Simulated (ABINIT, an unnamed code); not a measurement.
# Quasiparticle gap of MgS (Niningerite) in ABINIT, part 3 of 3

How does a plane-wave GW calculation on MgS (Niningerite) run from the first input to the gap?

ABINIT 10.8.3.22 (patched build); LDA and many-body steps on it, plane waves. Known limits of the many-body steps: not at the basis limit; coarse k mesh.

So far. Step 4 (Empty states on the mesh, 4×4×4 mesh, 43 bands): On this mesh the gap is 2.559 eV. Step 5 (Screening, 4×4×4 mesh, 39 bands, screening to 119.7 eV): Local fields lower ε∞ by 13 %. On a Γ-centred mesh this coarse the value itself is usually too large, while a short band sum pulls it down.

**6. Self-energy, 4×4×4 mesh, 39 bands, screening to 119.7 eV**

The self-energy is evaluated for the states that the input lists, and the levels follow from it, in one-shot runs by the linearised quasiparticle equation.

This step: G0W0 on LDA, plane waves, norm-conserving pseudopotentials.

run.abi

```
acell 3*1.0 Angstrom
rprim 
  0.000000000000 2.601650000000 2.601650000000
  2.601650000000 0.000000000000 2.601650000000
  2.601650000000 2.601650000000 0.000000000000
ntypat 2
znucl 12 16
natom 2
typat 1 2
xred 
  0.000000000000 0.000000000000 0.000000000000
  0.500000000000 0.500000000000 0.500000000000
pp_dirpath "pseudos"
pseudos "Mg.upf, S.upf"
ecut 38
ngkpt 4 4 4
nshiftk 1
shiftk 0 0 0
kptopt 1
chksymbreak 0
istwfk *1
occopt 1
irdwfk 1
optdriver 4
nband 39
gwcalctyp 0
ecutsigx 38
symsigma 1
nkptgw 2
kptgw 
  0.0000000000 0.0000000000 0.0000000000
  0.5000000000 0.5000000000 0.0000000000
bdgw 
  6 12
  7 10
ecuteps 4.4
irdscr 1
ppmodel 1
indata_prefix "in"
outdata_prefix "out"
tmpdata_prefix "tmp"
```

On the command line:

```
abinit run.abi > log
```

Numbers of over 12 decimals in the logs are rounded to 6 here.

The program printed:

```text
.Version 10.8.3.22 of ABINIT. v10.8.2 released Aug 2026.

 Symmetries : space group Fm -3 m (#225); Bravais cF (face-center cubic)
[... echo of the input left out ...]
== DATASET  1 ==================================================================
-   mpi_nproc: 1, omp_nthreads: -1 (-1 if OMP is not activated)

--- !DatasetInfo
iteration_state: {dtset: 1, }
dimensions: {natom: 2, nkpt: 8, mband: 39, nsppol: 1, nspinor: 1, nspden: 1, mpw: 2698, }
cutoff_energies: {ecut:  38.0, pawecutdg:  -1.0, }
electrons: {nelect:   1.60000000E+01, charge:   0.00000000E+00, occopt:   1.00000000E+00, tsmear:   1.00000000E-02, }

 SIGMA: Calculation of the GW corrections

 Based on a program developped by R.W. Godby, V. Olevano, G. Onida, and L. Reining.
 Incorporated in ABINIT by V. Olevano, G.-M. Rignanese, and M. Torrent.
.Using double precision arithmetic ; gwpc =  8

[... cell and pseudopotentials left out ...]
--------------------------------------------------------------------------------

 ==== K-mesh for the wavefunctions ====
 Number of points in the irreducible wedge :     8
[... list of points left out ...]
 Together with 48 symmetry operations and time-reversal symmetry
 yields    64 points in the full Brillouin Zone.

 ==== Q-mesh for screening function ====
 Number of points in the irreducible wedge :     8
[... list of points left out ...]
 Together with 48 symmetry operations and time-reversal symmetry
 yields    64 points in the full Brillouin Zone.

 vcoul_init : cutoff-mode = AUXILIARY_FUNCTION
 q-points for optical limit:   1
     1)      0.000010    0.000020    0.000030
 setmesh: FFT mesh size selected  =    40x   40x   40
          total number of points  =        64000

 Number of electrons calculated from density =   16.0000; Expected =   16.0000
 average of density, n =  0.067320
 r_s =    1.5249
 omega_plasma =   25.0282 [eV]

 === KS Band Gaps ===
  >>>> For spin  1
   Minimum direct gap =   3.4763 [eV], located at k-point      :   0.0000  0.0000  0.0000
   Fundamental gap    =   2.5588 [eV], Top of valence bands at :   0.0000  0.0000  0.0000
                                       Bottom of conduction at :   0.5000  0.5000  0.0000
 SIGMA fundamental parameters:
 PLASMON POLE MODEL  1
 number of plane-waves for SigmaX                 2685
 number of plane-waves for SigmaC and W            113
 number of plane-waves for wavefunctions          2685
 number of bands                                    39
 number of independent spin polarizations            1
 number of spinorial components                      1
 number of k-points in IBZ                           8
 number of q-points in IBZ                           8
 number of symmetry operations                      48
 number of k-points in BZ                           64
 number of q-points in BZ                           64
 number of frequencies for dSigma/dE                 9
 frequency step for dSigma/dE [eV]                0.25
 number of omega for Sigma on real axis              0
 max omega for Sigma on real axis  [eV]           0.00
 zcut for avoiding poles [eV]                     0.10

 EPSILON^-1 parameters (SCR file):
 dimension of the eps^-1 matrix on file            113
 dimension of the eps^-1 matrix used               113
 number of plane-waves for wavefunctions          2685
 number of bands                                    39
 number of q-points in IBZ                           8
 number of frequencies                               2
 number of real frequencies                          1
 number of imag frequencies                          1

 matrix elements of self-energy operator (all in [eV])

 Perturbative Calculation

--- !SelfEnergy_ee
iteration_state: {dtset: 1, }
kpoint     : [   0.000,    0.000,    0.000, ]
spin       : 1
KS_gap     :    3.476
QP_gap     :    5.110
Delta_QP_KS:    1.633
data: !SigmaeeData |
     Band     E0 <VxcDFT>   SigX SigC(E0)      Z dSigC/dE  Sig(E)    E-E0       E
        6   4.124 -13.284 -16.382   2.227   0.784  -0.275 -13.967  -0.683   3.441
        7   4.124 -13.284 -16.382   2.227   0.784  -0.275 -13.967  -0.683   3.441
        8   4.124 -13.284 -16.382   2.227   0.784  -0.275 -13.967  -0.683   3.441
        9   7.600 -11.356  -6.443  -3.739   0.809  -0.235 -10.406   0.950   8.551
       10  11.957  -9.766  -4.442  -4.013   0.811  -0.233  -8.703   1.063  13.020
       11  11.957  -9.766  -4.442  -4.013   0.811  -0.233  -8.703   1.063  13.020
       12  11.957  -9.766  -4.442  -4.013   0.811  -0.233  -8.703   1.063  13.020

--- !SelfEnergy_ee
iteration_state: {dtset: 1, }
kpoint     : [   0.500,    0.500,    0.000, ]
spin       : 1
KS_gap     :    4.261
QP_gap     :    6.084
Delta_QP_KS:    1.823
data: !SigmaeeData |
     Band     E0 <VxcDFT>   SigX SigC(E0)      Z dSigC/dE  Sig(E)    E-E0       E
        7   2.422 -12.459 -16.032   2.580   0.779  -0.284 -13.232  -0.773   1.649
        8   2.422 -12.459 -16.032   2.580   0.779  -0.284 -13.232  -0.773   1.649
        9   6.683 -10.852  -6.192  -3.376   0.818  -0.223  -9.801   1.050   7.733
       10   8.392  -8.957  -4.414  -3.542   0.822  -0.217  -8.134   0.823   9.214

== END DATASET(S) ==============================================================
================================================================================

 -outvars: echo values of variables after computation  --------
           etotal      0.0000000000E+00
            nband          39
             nkpt           8
          spgroup         225
 [... the other variables as echoed above ...]

 Calculation completed.
```

Numbers from this step:

| Item | Value |
| --- | --- |
| G0W0 gap on the points computed | 4.292 eV |
| starting gap on the mesh | 2.559 eV |
| k of the valence top | 0, 0, 0 |
| k of the conduction bottom | 0.5, 0.5, 0 |
| Z at the valence top | 0.784 |
| Z at the conduction bottom | 0.818 |
| least direct G0W0 gap on the computed points | 5.11 eV |

The gap on the mesh goes from 2.56 eV to 4.29 eV, a correction of +1.73 eV.

Limits: finite bands, cutoff and mesh; coarse k mesh. v1 is the top filled band, c1 the lowest empty one. Levels before and after the correction, in eV, zero at the valence-band top of each column:

|  | conduction bottom | valence top |
| --- | --- | --- |
| Kohn-Sham | 2.56 | 0.00 |
| G0W0 | 4.29 | 0.00 |

|  | level | energy (eV) |
| --- | --- | --- |
| Kohn-Sham | Γ v3-v1 | 0.000 |
| Kohn-Sham | Γ c1 | 3.476 |
| Kohn-Sham | Γ c2-c4 | 7.833 |
| Kohn-Sham | (0.5 0.5 0) v2-v1 | -1.702 |
| Kohn-Sham | (0.5 0.5 0) c1 | 2.559 |
| Kohn-Sham | (0.5 0.5 0) c2 | 4.268 |
| G0W0 | Γ v3-v1 | 0.000 |
| G0W0 | Γ c1 | 5.110 |
| G0W0 | Γ c2-c4 | 9.579 |
| G0W0 | (0.5 0.5 0) v2-v1 | -1.792 |
| G0W0 | (0.5 0.5 0) c1 | 4.292 |
| G0W0 | (0.5 0.5 0) c2 | 5.773 |

**8. What came out**

| Property | Result |
| --- | --- |
| LDA gap | 2.56 eV, indirect |
| G0W0 gap on the mesh | 4.29 eV |
| GW settings | 4×4×4 mesh, 39 bands, screening to 119.7 eV, Godby-Needs plasmon pole |
| known limits | not at the basis limit; coarse k mesh |

G0W0 moves the gap on the mesh from 2.56 eV to 4.29 eV (+1.73 eV), with Z of 0.78 and 0.82 at the edges. Local fields lower the RPA ε∞ on this mesh from 7.51 to 6.51; a Γ-centred mesh this coarse tends to raise both, most where the direct gap is narrow, while a short band sum lowers them. Only 2 of the mesh's irreducible points were corrected, so a valley elsewhere could overtake. The dearest step here is «bands along the symmetry lines». Bands and cutoff are finite, so the gap is not at the basis limit. The miss can reach some tenths of an eV and take either sign; the mesh is an error of its own. In the G0W0 run levels were corrected at 2 k points alone, so a gap called «on the mesh» is the least over those, and an edge elsewhere would be missed. The 4×4×4 mesh is coarse for this cell, which bears on the long-range parts of exchange and screening.

[Paths, hosts, dates, memory and timing lines, banners, echoed tables and standing remarks are left out of the program output.]

[Logs are printed without paths, hosts, clocks, repeated set-up lines and the standing remarks that a program may print on its own settings, such as how far it seeks lower states.]

[Runs of the session that timed out or met a known fault of the program may be left out.]

[Hosts, paths, dates, database ids (printed as entryN), source tags and the programs' standing remarks are cut or masked in the printed files.]

[G0W0 gaps are taken among the corrected bands and points alone; a level outside them can change the order at an edge.]

[Where the unnamed code stands beside ABINIT at settings called matched, ABINIT's density can come from a denser mesh and the files from another edition; pairs whose starting gaps differed by over 0.03 eV were left out, so agreement reads better than it is.]
